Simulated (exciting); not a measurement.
# Core excitons at the S K edge of GaS

Aim: the S K absorption edge of GaS with the electron–hole interaction treated explicitly, and what each term of the kernel does.

Program: exciting sodium. Level of theory: X-ray absorption, core-level Bethe-Salpeter equation, exchange and statically screened direct term, Tamm-Dancoff, all-electron LAPW+lo LDA. Results are calculated unless marked as measured.

### Step 1. Starting point

Symmetry: R-3m, No. 166, trigonal system. The conventional cell has a = 3.604 Å, b = 3.604 Å, c = 23.968 Å, α = 90.00°, β = 90.00°, γ = 120.00°. Nearest to Ga lie 3 S at 2.34 Å and 1 Ga at 2.44 Å. S has 3 Ga at 2.34 Å nearest. Farther neighbours and most contacts between anions are not listed.

As a file:

```
Ga S
1.0
     1.80182    1.04028    7.98931
    -1.80182    1.04028    7.98931
     0.00000   -2.08057    7.98931
Ga S
2 2
Direct
  0.05082 0.05082 0.05082
  0.94918 0.94918 0.94918
  0.76195 0.76195 0.76195
  0.23805 0.23805 0.23805
```

Differences between curves are given as r.m.s. difference over r.m.s. height.

### Step 2. The self-consistent potential

The species files are the program's own, with muffin-tin radii set in the input.

Input file input.xml:

```
<input>
  <title>GaS</title>
  <structure speciespath="." autormt="false" epslat="1.0e-5">
    <crystal>
      <basevect>3.4049545395 1.9658514199 15.0975993018</basevect>
      <basevect>-3.4049545395 1.9658514199 15.0975993018</basevect>
      <basevect>0.0000000000 -3.9317028399 15.0975993018</basevect>
    </crystal>
    <species speciesfile="Ga.xml" rmt="2.233">
      <atom coord="0.0508241900 0.0508241900 0.0508241900"/>
      <atom coord="0.9491758100 0.9491758100 0.9491758100"/>
    </species>
    <species speciesfile="S.xml" rmt="2.052">
      <atom coord="0.7619481300 0.7619481300 0.7619481300"/>
      <atom coord="0.2380518700 0.2380518700 0.2380518700"/>
    </species>
  </structure>
  <groundstate do="fromscratch" xctype="LDA_PW" ngridk="3 3 3" rgkmax="7" gmaxvr="14" nempty="8" swidth="0.001" maxscl="100" epsengy="1e-5"/>
</input>
```

Started as:

```console
$ OMP_NUM_THREADS=1 mpirun -n 4 exciting
```

Numbers of over 12 decimals in the logs are rounded to 6 here.

Output:

```text
EXCITING SODIUM started
********************************************************************************
* Ground-state run starting from atomic densities                              *
********************************************************************************
+ Starting initialization                                                      +
[... lattice and species ...]
 Spin treatment                             :    spin-unpolarised
 Number of Bravais lattice symmetries       :      12
[...]
valence-band maximum at    5      0.3333  0.3333  0.3333
     conduction-band minimum at    5      0.3333  0.3333  0.3333
+ Self-consistent loop stopped                                                 +
 STATE.OUT is written
********************************************************************************
* Groundstate module stopped                                                   *
********************************************************************************
 Total time spent (seconds)                 :        25.26
| EXCITING SODIUM stopped                                                      =
[key lines of the parts left out:]
Total energy                               :     -4678.74963399
Fermi energy                               :         0.14431820
```

Wall time 27 s (4 MPI ranks of Arm Neoverse V2, shared host).

The mesh shows a gap of 1.94 eV. Core levels (Dirac, from the valence top):

```csv
atom,level,energy (eV)
Ga,2s1/2,-1254.5
Ga,2p1/2,-1111.3
Ga,2p3/2,-1083.7
Ga,3s1/2,-142.4
Ga,3p1/2,-96.1
Ga,3p3/2,-92.4
S,1s1/2,-2390.2
S,2s1/2,-204.1
S,2p1/2,-150.7
S,2p3/2,-149.4
```

### Step 3. A richer basis for the empty states

Each species file gets more local orbitals, built from u and its energy derivative at 0.15 Ha and u at 0.9 Ha.

input.xml is that of step 2.

Input file SPECIES.xml, added lines:

```
<lo l="L">  <!-- L = 0, 1, 2 -->
  <wf matchingOrder="0" trialEnergy="0.1500" searchE="false"/>
  <wf matchingOrder="1" trialEnergy="0.1500" searchE="false"/>
  <wf matchingOrder="0" trialEnergy="0.9000" searchE="false"/>
</lo>
```

Started as:

```console
$ OMP_NUM_THREADS=1 mpirun -n 4 exciting
```

Output:

```text
EXCITING SODIUM started
********************************************************************************
* Ground-state run starting from atomic densities                              *
********************************************************************************
+ Starting initialization                                                      +
[... lattice and species ...]
 Spin treatment                             :    spin-unpolarised
 Number of Bravais lattice symmetries       :      12
[...]
valence-band maximum at    5      0.3333  0.3333  0.3333
     conduction-band minimum at    5      0.3333  0.3333  0.3333
+ Self-consistent loop stopped                                                 +
 STATE.OUT is written
********************************************************************************
* Groundstate module stopped                                                   *
********************************************************************************
 Total time spent (seconds)                 :        28.00
| EXCITING SODIUM stopped                                                      =
[key lines of the parts left out:]
Total energy                               :     -4678.75049197
Fermi energy                               :         0.14470878
```

The job ended after 30 s (4 MPI ranks).

Against the first ground state the total energy moves by -6 meV an atom and the gap by 0.00 eV.

### Step 4. Screening, kernels and BSE for S atom 3

The absorber has 3 Ga at 2.34 Å (pyramidal, site symmetry 3m).

input.xml, as its differences from that of step 3:

```diff
@@ -17,3 +17,20 @@
   </structure>
-  <groundstate do="fromscratch" xctype="LDA_PW" ngridk="3 3 3" rgkmax="7" gmaxvr="14" nempty="8" swidth="0.001" maxscl="100" epsengy="1e-5"/>
+  <groundstate do="skip" xctype="LDA_PW" ngridk="3 3 3" rgkmax="7" gmaxvr="14" nempty="8" swidth="0.001" maxscl="100" epsengy="1e-5"/>
+  <xs xstype="BSE" ngridk="3 3 3" ngridq="3 3 3" vkloff="0.097 0.273 0.493" rgkmax="7" nempty="35" gqmax="3" lmaxapwwf="5" lmaxemat="2" broad="0.01654" tevout="true">
+    <energywindow intv="87.464 89.081" points="439"/>
+    <screening screentype="full" nempty="60"/>
+    <BSE xas="true" xasspecies="2" xasatom="1" xasedge="K" bsetype="singlet" nstlxas="1 31"/>
+    <qpointset>
+      <qpoint>0 0 0</qpoint>
+    </qpointset>
+    <plan>
+      <doonly task="xsgeneigvec"/>
+      <doonly task="writepmatxs"/>
+      <doonly task="scrgeneigvec"/>
+      <doonly task="scrwritepmat"/>
+      <doonly task="screen"/>
+      <doonly task="scrcoulint"/>
+      <doonly task="exccoulint"/>
+    </plan>
+  </xs>
 </input>
```

Input file input.xml for the last start (plan only):

```
  <plan>
    <doonly task="bse"/>
  </plan>
```

Started as:

```console
$ OMP_NUM_THREADS=1 mpirun -n 4 exciting
$ OMP_NUM_THREADS=4 exciting
```

Output:

```text
| EXCITING SODIUM started for task xsgeneigvec ( 301)                          =
One-shot GS runs for BSE calculations
One-shot GS runs for k+qmt/2 grids
Info(xsgeneigvec): Generating eigenvectors for Q-point      1
Info(xsgeneigvec): Generation of eigenvectors finished
| EXCITING SODIUM started for task writepmatxs ( 320)                          =
Info(writepmatxs): Momentum matrix elements finished
| EXCITING SODIUM started for task scrgeneigvec ( 401)                         =
One-shot GS runs for BSE calculations
One-shot GS runs for k+qmt/2 grids
[...]
Info(setup_bse_block): Setting up RR part of hamiltonian
Info(setup_bse_block): Singlet spin state
Info(bse): Diagonalizing RR Hamiltonian (TDA)
Info(bse): Invoking Lapack routine ZHEEVR
      1674 eigen solutions found in the interval:
         i1=       1 i2=    1674
Info(bse): Writing excition energies and oscillator strengths to text file.
Info(makespectrum_dist): Making spectrum using formula for coupling with time reversed AR basis.
Info(makespectrum_dist): Using formalism for vanishing momentum transfer.
Info(writederived): Writing quantities derived from the macroscopic dielectric function.
Info(bselauncher): Spectrum finished for iqmt=  1
Info(bselauncher): All done for BSE type singlet
```

Elapsed: 12 min, on 4 MPI ranks.

Wall time by task: xsgeneigvec 5.9 s, writepmatxs 4.8 s, scrgeneigvec 5.2 s, scrwritepmat 3.2 s, screen 3 min, scrcoulint 4.2 min, exccoulint 4.7 min, bse 3.6 s.

The S K spectrum of S atom 3 (energy from the Kohn–Sham onset, core level to the lowest empty state found on the meshes used, 2392.03 eV; the ground-state mesh sets it, and the shifted mesh has its lowest transition 0.35 eV above it; Im ε scaled to the maximum of the singlet run; cut below the end of the band set):

```csv
E (eV),isotropic,ε ⊥ c,ε ∥ c
-5.0,0.02,0.02,0.02
-4.5,0.02,0.03,0.02
-4.0,0.03,0.03,0.03
-3.5,0.04,0.04,0.04
-3.0,0.06,0.06,0.06
-2.5,0.09,0.09,0.09
-2.0,0.17,0.16,0.18
-1.5,0.40,0.36,0.47
-1.0,0.86,0.85,0.89
-0.5,0.96,1.17,0.54
0.0,0.65,0.77,0.41
0.5,0.43,0.49,0.29
1.0,0.30,0.35,0.20
1.5,0.26,0.31,0.15
2.0,0.27,0.34,0.13
2.5,0.25,0.31,0.15
3.0,0.31,0.35,0.22
3.5,0.36,0.36,0.38
4.0,0.37,0.33,0.45
4.5,0.33,0.29,0.42
5.0,0.34,0.33,0.36
5.5,0.35,0.36,0.31
6.0,0.34,0.36,0.30
6.5,0.32,0.33,0.31
7.0,0.28,0.24,0.34
7.5,0.24,0.20,0.32
8.0,0.22,0.20,0.26
8.5,0.20,0.19,0.22
9.0,0.17,0.17,0.18
9.5,0.16,0.16,0.16
10.0,0.15,0.16,0.14
10.5,0.15,0.16,0.13
11.0,0.15,0.16,0.13
11.5,0.16,0.17,0.14
12.0,0.16,0.18,0.13
12.5,0.19,0.21,0.15
13.0,0.20,0.22,0.18
13.5,0.19,0.19,0.19
14.0,0.17,0.16,0.20
14.5,0.17,0.15,0.20
15.0,0.17,0.15,0.21
15.5,0.16,0.15,0.19
16.0,0.15,0.14,0.17
16.5,0.15,0.15,0.15
17.0,0.15,0.15,0.14
17.5,0.14,0.14,0.15
```

Maxima (height): -0.7 eV (1.00), 2.1 eV (0.27), 3.8 eV (0.38), 5.3 eV (0.35), 6.2 eV (0.35) and 12.8 eV (0.21).

The Hamiltonian has 1674 rows. The lowest groups of eigenvalues and the brightest ones, on the scale above (the program counts from the shifted mesh's onset, 0.35 eV higher). Core spinors bring spin-forbidden partners, so dark means forbidden by spin or by symmetry, and the shifted mesh splits states that symmetry would keep together:

```csv
energy (eV),states within 10 meV,relative strength
-1.079,2,1.00
-0.711,2,0.84
-0.536,2,0.82
-0.333,2,0.18
-0.238,2,0.030
-0.161,2,0.11
-0.017,2,0.13
2.039,2,0.15
```

### Step 5. Independent particles

input.xml, as its differences from that of step 4:

```diff
@@ -21,3 +21,3 @@
     <screening screentype="full" nempty="60"/>
-    <BSE xas="true" xasspecies="2" xasatom="1" xasedge="K" bsetype="singlet" nstlxas="1 31"/>
+    <BSE xas="true" xasspecies="2" xasatom="1" xasedge="K" bsetype="IP" nstlxas="1 31"/>
     <qpointset>
@@ -26,9 +26,3 @@
     <plan>
-      <doonly task="xsgeneigvec"/>
-      <doonly task="writepmatxs"/>
-      <doonly task="scrgeneigvec"/>
-      <doonly task="scrwritepmat"/>
-      <doonly task="screen"/>
-      <doonly task="scrcoulint"/>
-      <doonly task="exccoulint"/>
+      <doonly task="bse"/>
     </plan>
```

Started as:

```console
$ OMP_NUM_THREADS=4 exciting
```

Output:

```text
| EXCITING SODIUM started for task bse ( 445)                                  =
Info(bselauncher): Init time:    0.544579
Info(bselauncher): Setting up and diagonalizing BSE Hamiltonian.
Info(bselauncher): Using momentum transfer vectors from list :   1 to  1
Info(bselauncher): Distributing qmt-points over   1 processes.
Info(bselauncher): BSE type: IP
Info(bselauncher): Momentum transfer list index: iqmt=  1
Info(bselauncher): Momentum transfer: vqmtl=   0.000   0.000   0.000
Info(bse): Inspecting occupations...
Info(setranges_modxs): Number of non-reduced k-points:       27
[...]
highest unoccupied state:  50
  Opening gap with a scissor of:      0.000/H      0.000/eV
Info(select_transitions): Number of participating transitions:    1674
Info(bse): Selecting transitions...
Info(bse):bsegap (eV):  2392.375649
Info(bse): IP requested, nothing much to do
Info(bse): Writing excition energies and oscillator strengths to text file.
Info(makespectrum_dist): Making spectrum using formula for coupling with time reversed AR basis.
Info(makespectrum_dist): Using formalism for vanishing momentum transfer.
Info(writederived): Writing quantities derived from the macroscopic dielectric function.
Info(bselauncher): Spectrum finished for iqmt=  1
Info(bselauncher): All done for BSE type IP
```

Elapsed: 1.5 s, on 4 threads.

Maxima (height): 1.3 eV (0.55), 4.9 eV (0.36), 6.0 eV (0.35), 7.4 eV (0.39) and 8.7 eV (0.31); 3 lower ones aren't listed. The spectrum differs from the singlet run by 71 % r.m.s. Moving the earlier curve by +2.0 eV leaves 33 %. The highest maximum lies at 1.3 eV (0.55), against -0.7 eV (1.00).

### Step 6. Exchange alone

input.xml, as its differences from that of step 5:

```diff
@@ -21,3 +21,3 @@
     <screening screentype="full" nempty="60"/>
-    <BSE xas="true" xasspecies="2" xasatom="1" xasedge="K" bsetype="IP" nstlxas="1 31"/>
+    <BSE xas="true" xasspecies="2" xasatom="1" xasedge="K" bsetype="RPA" nstlxas="1 31"/>
     <qpointset>
```

Started as:

```console
$ OMP_NUM_THREADS=4 exciting
```

Output:

```text
| EXCITING SODIUM started for task bse ( 445)                                  =
Info(bselauncher): Init time:    0.544225
Info(bselauncher): Setting up and diagonalizing BSE Hamiltonian.
Info(bselauncher): Using momentum transfer vectors from list :   1 to  1
Info(bselauncher): Distributing qmt-points over   1 processes.
Info(bselauncher): BSE type: RPA
Info(bselauncher): Momentum transfer list index: iqmt=  1
Info(bselauncher): Momentum transfer: vqmtl=   0.000   0.000   0.000
Info(bse): Inspecting occupations...
Info(setranges_modxs): Number of non-reduced k-points:       27
[...]
Info(setup_bse_block): Setting up RR part of hamiltonian
Info(setup_bse_block): Using RPA approximation
Info(bse): Diagonalizing RR Hamiltonian (TDA)
Info(bse): Invoking Lapack routine ZHEEVR
      1674 eigen solutions found in the interval:
         i1=       1 i2=    1674
Info(bse): Writing excition energies and oscillator strengths to text file.
Info(makespectrum_dist): Making spectrum using formula for coupling with time reversed AR basis.
Info(makespectrum_dist): Using formalism for vanishing momentum transfer.
Info(writederived): Writing quantities derived from the macroscopic dielectric function.
Info(bselauncher): Spectrum finished for iqmt=  1
Info(bselauncher): All done for BSE type RPA
```

The job ended after 4.5 s (4 threads).

Maxima (height): 1.3 eV (0.55), 4.9 eV (0.36), 6.0 eV (0.35), 7.5 eV (0.39) and 8.7 eV (0.31); 3 lower ones aren't listed. The spectrum is that of the independent-particle run within 1 %.

### Step 7. Broadening

Changed against the first singlet run: half width (eV) from 0.45 to 1.35.

input.xml, as its differences from that of step 6:

```diff
@@ -18,6 +18,6 @@
   <groundstate do="skip" xctype="LDA_PW" ngridk="3 3 3" rgkmax="7" gmaxvr="14" nempty="8" swidth="0.001" maxscl="100" epsengy="1e-5"/>
-  <xs xstype="BSE" ngridk="3 3 3" ngridq="3 3 3" vkloff="0.097 0.273 0.493" rgkmax="7" nempty="35" gqmax="3" lmaxapwwf="5" lmaxemat="2" broad="0.01654" tevout="true">
+  <xs xstype="BSE" ngridk="3 3 3" ngridq="3 3 3" vkloff="0.097 0.273 0.493" rgkmax="7" nempty="35" gqmax="3" lmaxapwwf="5" lmaxemat="2" broad="0.04961" tevout="true">
     <energywindow intv="87.464 89.081" points="439"/>
     <screening screentype="full" nempty="60"/>
-    <BSE xas="true" xasspecies="2" xasatom="1" xasedge="K" bsetype="RPA" nstlxas="1 31"/>
+    <BSE xas="true" xasspecies="2" xasatom="1" xasedge="K" bsetype="singlet" nstlxas="1 31"/>
     <qpointset>
```

Started as:

```console
$ OMP_NUM_THREADS=4 exciting
```

Output:

```text
| EXCITING SODIUM started for task bse ( 445)                                  =
Info(bselauncher): Init time:    0.577350
Info(bselauncher): Setting up and diagonalizing BSE Hamiltonian.
Info(bselauncher): Using momentum transfer vectors from list :   1 to  1
Info(bselauncher): Distributing qmt-points over   1 processes.
Info(bselauncher): BSE type: singlet
Info(bselauncher): Momentum transfer list index: iqmt=  1
Info(bselauncher): Momentum transfer: vqmtl=   0.000   0.000   0.000
Info(bse): Inspecting occupations...
[...]
Info(setup_bse_block): Setting up RR part of hamiltonian
Info(setup_bse_block): Singlet spin state
Info(bse): Diagonalizing RR Hamiltonian (TDA)
Info(bse): Invoking Lapack routine ZHEEVR
      1674 eigen solutions found in the interval:
         i1=       1 i2=    1674
Info(bse): Writing excition energies and oscillator strengths to text file.
Info(makespectrum_dist): Making spectrum using formula for coupling with time reversed AR basis.
Info(makespectrum_dist): Using formalism for vanishing momentum transfer.
Info(writederived): Writing quantities derived from the macroscopic dielectric function.
Info(bselauncher): Spectrum finished for iqmt=  1
Info(bselauncher): All done for BSE type singlet
```

Elapsed: 6 s, on 4 threads.

Against the singlet run the r.m.s. difference is 32 %. The highest maximum lies at -0.5 eV (0.50), against -0.7 eV (1.00). Only the width of each line changes; the area stays. A table step wider than the lines misses their tops.

```csv
E (eV),first run,this run
-11.0,0.00,0.01
-10.0,0.01,0.02
-9.0,0.01,0.02
-8.0,0.01,0.02
-7.0,0.01,0.03
-6.0,0.01,0.04
-5.0,0.02,0.06
-4.0,0.03,0.09
-3.0,0.06,0.14
-2.0,0.17,0.27
-1.0,0.86,0.47
0.0,0.65,0.47
1.0,0.30,0.35
2.0,0.27,0.30
3.0,0.31,0.30
4.0,0.37,0.31
5.0,0.34,0.31
6.0,0.34,0.29
7.0,0.28,0.26
8.0,0.22,0.22
9.0,0.17,0.19
10.0,0.15,0.17
11.0,0.15,0.16
12.0,0.16,0.17
13.0,0.20,0.17
14.0,0.17,0.17
15.0,0.17,0.16
16.0,0.15,0.15
17.0,0.15,0.14
```

### Step 8. Local-field cutoff

Changed against the first singlet run: cutoff of the screened term (bohr⁻¹) from 3 to 4.

input.xml, as its differences from that of step 7:

```diff
@@ -18,3 +18,3 @@
   <groundstate do="skip" xctype="LDA_PW" ngridk="3 3 3" rgkmax="7" gmaxvr="14" nempty="8" swidth="0.001" maxscl="100" epsengy="1e-5"/>
-  <xs xstype="BSE" ngridk="3 3 3" ngridq="3 3 3" vkloff="0.097 0.273 0.493" rgkmax="7" nempty="35" gqmax="3" lmaxapwwf="5" lmaxemat="2" broad="0.04961" tevout="true">
+  <xs xstype="BSE" ngridk="3 3 3" ngridq="3 3 3" vkloff="0.097 0.273 0.493" rgkmax="7" nempty="35" gqmax="4" lmaxapwwf="5" lmaxemat="2" broad="0.01654" tevout="true">
     <energywindow intv="87.464 89.081" points="439"/>
@@ -26,3 +26,5 @@
     <plan>
-      <doonly task="bse"/>
+      <doonly task="xsgeneigvec"/>
+      <doonly task="screen"/>
+      <doonly task="scrcoulint"/>
     </plan>
```

Input file input.xml for the exchange start (cutoff and plan only):

```
  gqmax="3"
  <plan>
    <doonly task="exccoulint"/>
  </plan>
```

Input file input.xml for the last start (plan only):

```
  <plan>
    <doonly task="bse"/>
  </plan>
```

Started as:

```console
$ OMP_NUM_THREADS=1 mpirun -n 4 exciting
$ OMP_NUM_THREADS=1 mpirun -n 4 exciting
$ OMP_NUM_THREADS=4 exciting
```

Output:

```text
| EXCITING SODIUM started for task xsgeneigvec ( 301)                          =
One-shot GS runs for BSE calculations
One-shot GS runs for k+qmt/2 grids
Info(xsgeneigvec): Generating eigenvectors for Q-point      1
Info(xsgeneigvec): Generation of eigenvectors finished
| EXCITING SODIUM started for task screen ( 430)                               =
Info(screenlauncher): Calculating screening for unshifted q-grid.
Info(screenlauncher): Number of q points:       6
Info(screenlauncher): lowest (partially)  unoccupied state:     20
[...]
Info(setup_bse_block): Setting up RR part of hamiltonian
Info(setup_bse_block): Singlet spin state
Info(bse): Diagonalizing RR Hamiltonian (TDA)
Info(bse): Invoking Lapack routine ZHEEVR
      1674 eigen solutions found in the interval:
         i1=       1 i2=    1674
Info(bse): Writing excition energies and oscillator strengths to text file.
Info(makespectrum_dist): Making spectrum using formula for coupling with time reversed AR basis.
Info(makespectrum_dist): Using formalism for vanishing momentum transfer.
Info(writederived): Writing quantities derived from the macroscopic dielectric function.
Info(bselauncher): Spectrum finished for iqmt=  1
Info(bselauncher): All done for BSE type singlet
```

Run time: 15 min. Hardware: 4 MPI ranks.

Wall time by task: xsgeneigvec 6.3 s, screen 4.3 min, scrcoulint 6.1 min, exccoulint 4.4 min, bse 4 s.

(Part 1 of 2 ends here.)

[Banner, clock and machine lines of the logs are left out without a mark of their own.]

[Logs are printed without paths, hosts, clocks, repeated set-up lines and the standing remarks that a program may print on its own settings, such as how far it seeks lower states.]

[Hosts, paths, dates, database ids (printed as entryN), source tags and the programs' standing remarks are cut or masked in the printed files.]
